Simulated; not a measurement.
# How many bands does the GW gap of CaZrS3 (Pnma) need?, part 2 of 2

Wanted: a G0W0 gap for CaZrS3 (Pnma) that is converged in bands and cutoff, or an estimate of the limit.

G0W0 on LDA, plane waves, PAW. Known limits of the many-body steps: not at the basis limit; no spin-orbit coupling; coarse k mesh.

So far. Step 4 (873 empty bands, screening to 90 eV): Against the run with 2×2×2 mesh, 406 empty bands, screening to 54 eV, the gap moves by +0.05 eV.

### 5. Changing the frequency model: 2×2×2 mesh, 406 empty bands, screening to 54 eV, plasmon pole

A plasmon pole stands in for the full frequency dependence of the screening; this run shows what that costs in accuracy. Bands and cutoff differ from the step before, so it is read against an earlier run that matches them.

input.yaml reads:

```yaml
crystal:
  lattice:
    - [7.082334, 0.0, 0.0]
    - [0.0, 9.662054, 0.0]
    - [0.0, 0.0, 6.5877]
  atoms:
    - { symbol: Ca, position: [0.09278, 0.25, 0.033387] }
    - { symbol: Ca, position: [0.40722, 0.75, 0.533387] }
    - { symbol: Ca, position: [0.59278, 0.25, 0.466613] }
    - { symbol: Ca, position: [0.90722, 0.75, 0.966613] }
    - { symbol: Zr, position: [0.0, 0.0, 0.5] }
    - { symbol: Zr, position: [0.5, 0.0, 0.0] }
    - { symbol: Zr, position: [0.5, 0.5, 0.0] }
    - { symbol: Zr, position: [0.0, 0.5, 0.5] }
    - { symbol: S, position: [0.190566, 0.56411, 0.816615] }
    - { symbol: S, position: [0.309434, 0.43589, 0.316615] }
    - { symbol: S, position: [0.690566, 0.93589, 0.683385] }
    - { symbol: S, position: [0.809434, 0.06411, 0.183385] }
    - { symbol: S, position: [0.809434, 0.43589, 0.183385] }
    - { symbol: S, position: [0.690566, 0.56411, 0.683385] }
    - { symbol: S, position: [0.309434, 0.06411, 0.316615] }
    - { symbol: S, position: [0.190566, 0.93589, 0.816615] }
    - { symbol: S, position: [0.965508, 0.25, 0.625417] }
    - { symbol: S, position: [0.534492, 0.75, 0.125417] }
    - { symbol: S, position: [0.465508, 0.25, 0.874583] }
    - { symbol: S, position: [0.034492, 0.75, 0.374583] }
kpoints:
  mp_grid: { grid: [2, 2, 2] }
hamiltonian:
  xc: lda
scf:
  occupations: { method: fixed }
gw:
  n_empty_bands: 406
  ecut_chi: 54
  qp_bands: [v4, c4]
  qp_kpoints: band_edges
  screening: { model: godby_needs }
```

Launch:

```
$ dft run input.yaml --threads 24 --pin off --max-ram 82944MiB --backend cuda --events-out ev --progress --plain --runs-dir out --devices 1 --max-vram 78GiB
```

Numbers of over 12 decimals in the logs are rounded to 6 here.

What it wrote:

```text
GPUs: using 1 of 1 available (devices: 1).
[...]
Crystal: 20 atoms, lattice volume = 450.796 Å³
Basis set: ecut = 420 eV, 8793 PW (Γ)
Bands: 100, of which v1, the nominal top of the filled ones, is band 80 counted from 1 (79 counted from 0)
Symmetry: 8 space group operations
[...]
k-points: 8
[...]
1    82      8.5750    -9.3760    -4.6742   -15.0924  0.7795     9.6213     9.6172  root
     1    83      8.7531   -10.4545    -4.2958   -15.7652  0.7765     9.7725     9.7679  root
[...]
7    81      8.4521   -10.1849    -4.3194   -15.5142  0.7781     9.4681     9.4620  root
     7    82      8.4521   -10.1849    -4.3194   -15.5142  0.7781     9.4681     9.4620  root
     7    83      8.4521   -10.1849    -4.3194   -15.5142  0.7781     9.4681     9.4620  root
     7    84      8.4521   -10.1849    -4.3194   -15.5142  0.7781     9.4681     9.4620  root
[key lines of the parts left out:]
SCF converged after 7 iterations
```

Run time: 9.3 s. Hardware: 1 × NVIDIA GB200 (shared by 2 runs) with 24 threads of Arm Neoverse V2, shared host; peak memory 2.3 GiB; 50 s of CPU time.

This step gave:

- bands summed: 486
- plasmon-pole fit frequency: 22.12 eV
- RPA ε∞ on this mesh (eigenvalues): 11.66, 12.03, 14.76
- plane waves in the screening matrix: 393
- G0W0 gap on the mesh: 1.994 eV
- k of the valence top: 0, 0, 0
- k of the conduction bottom: 0, 0, 0
- starting gap on the mesh: 1.092 eV
- least direct G0W0 gap on the computed points: 1.994 eV

Against the run with 2×2×2 mesh, 406 empty bands, screening to 54 eV, the gap moves by +0.04 eV.

### 6. Changing the files: 2×2×2 mesh, 406 empty bands, screening to 54 eV, hard PAW files

Other atomic data (hard PAW) test the pseudisation: the cutoff goes from 420 to 520 eV, with the same valence electrons.

input.yaml: that of step 5 with these lines changed.

```diff
@@ -30,2 +30,3 @@
   xc: lda
+  pseudopotentials: { kind: paw, source: dft }
 scf:
@@ -37,2 +38,2 @@
   qp_kpoints: band_edges
-  screening: { model: godby_needs }
+  screening: { model: contour_deformation }
```

What it wrote:

```text
GPUs: using 1 of 1 available (devices: 1).
[...]
Crystal: 20 atoms, lattice volume = 450.796 Å³
Basis set: ecut = 520 eV, 12093 PW (Γ)
Bands: 100, of which v1, the nominal top of the filled ones, is band 80 counted from 1 (79 counted from 0)
Symmetry: 8 space group operations
[...]
k-points: 8
[...]
1    82      8.5803    -9.3801    -4.7687   -15.0978  0.7318     9.5761     9.5293  root
     1    83      8.7583   -10.4588    -4.3982   -15.7715  0.7267     9.7144     9.6727  root
[...]
7    81      8.4573   -10.1893    -4.4070   -15.5204  0.7317     9.4219     9.3815  root
     7    82      8.4573   -10.1893    -4.4070   -15.5204  0.7317     9.4219     9.3815  root
     7    83      8.4573   -10.1893    -4.4070   -15.5204  0.7317     9.4219     9.3815  root
     7    84      8.4573   -10.1893    -4.4070   -15.5204  0.7317     9.4219     9.3815  root
[key lines of the parts left out:]
SCF converged after 9 iterations
```

Run time: 8.1 s. Hardware: 1 × NVIDIA GB200 (shared by 2 runs) with 24 threads; peak memory 2.7 GiB; 24 s of CPU time.

Numbers from this step:

| Quantity | Value |
| --- | --- |
| bands summed | 486 |
| RPA ε∞ on this mesh (eigenvalues) | 11.64, 12.01, 14.73 |
| plane waves in the screening matrix | 393 |
| G0W0 gap on the mesh | 1.954 eV |
| k of the valence top | 0, 0, 0 |
| k of the conduction bottom | 0, 0, 0 |
| starting gap on the mesh | 1.094 eV |
| least direct G0W0 gap on the computed points | 1.954 eV |

Against the run with 2×2×2 mesh, 406 empty bands, screening to 54 eV, the gap moves by −0.001 eV.

### 7. The runs together

Times are wall times on 1 × NVIDIA GB200 (shared by 2 runs) with 24 threads of Arm Neoverse V2, shared host, good to a factor of about two.

```tsv
mesh	files	frequency	bands summed	cutoff (eV)	start (eV)	G0W0 (eV)	time	host memory (GiB)
2×2×2	default PAW	contour deformation	223	27	1.092	2.073	4.3 s	1.6
2×2×2	default PAW	contour deformation	486	54	1.092	1.955	6.3 s	2.3
2×2×2	default PAW	contour deformation	953	90	1.092	2.002	16 s	3.6
2×2×2	default PAW	plasmon pole	486	54	1.092	1.994	9.3 s	2.3
2×2×2	hard PAW	contour deformation	486	54	1.094	1.954	8.1 s	2.7
```

How the two edges are built up, in eV (the quasiparticle level is the starting level plus Σx plus Σc less Vxc):

```tsv
run	edge	start	Σx	Σc	Vxc	Z	QP
223 bands	valence top	6.74	-17.96	2.67	-15.77	0.75	7.22
223 bands	conduction bottom	7.83	-9.96	-3.91	-15.33	0.75	9.29
486 bands	valence top	6.74	-17.96	2.27	-15.77	0.73	6.82
486 bands	conduction bottom	7.83	-9.96	-4.43	-15.33	0.74	8.78
953 bands	valence top	6.74	-17.96	1.99	-15.77	0.73	6.54
953 bands	conduction bottom	7.83	-9.96	-4.66	-15.33	0.73	8.55
```

### 8. Results

```
223 bands, 27 eV : 2.073 eV
486 bands, 54 eV : 1.955 eV
953 bands, 90 eV : 2.002 eV
mesh and start   : 2×2×2, LDA
```

What this shows: From 223 to 953 bands the gap moves by −0.07 eV while the time grows 3.7-fold. Σc changes by −0.68 eV at the valence top and −0.75 eV at the conduction bottom, so the levels themselves move more than the gap between them. The gap turns back along the series, so no limit is drawn from it. The plasmon-pole model gives +0.04 eV against contour deformation, 5 % of the correction, and saved no time in this program. Hard PAW files move the gap by −0.001 eV at equal bands and cutoff, +0.002 eV of it in the start. The 2×2×2 mesh is coarse for this cell (its supercell is 13 Å along the shortest edge). The RPA ε∞ on it, from the LDA start, is 11.56, 11.94 and 14.63; such meshes misread the long-range screening, most where the gap is narrow. The many-body steps are scalar-relativistic: spin-orbit coupling is not in them.

[Paths, hosts, dates, memory and timing lines, banners, echoed tables and standing remarks are left out of the program output.]

[Logs are printed without paths, hosts, clocks, repeated set-up lines and the standing remarks that a program may print on its own settings, such as how far it seeks lower states.]

[Runs of the session that timed out or met a known fault of the program may be left out.]

[Cells called generated may have been cut or substituted from an entry of the Crystallography Open Database or the Materials Project.]

[Hosts, paths, dates, database ids (printed as entryN), source tags and the programs' standing remarks are cut or masked in the printed files.]
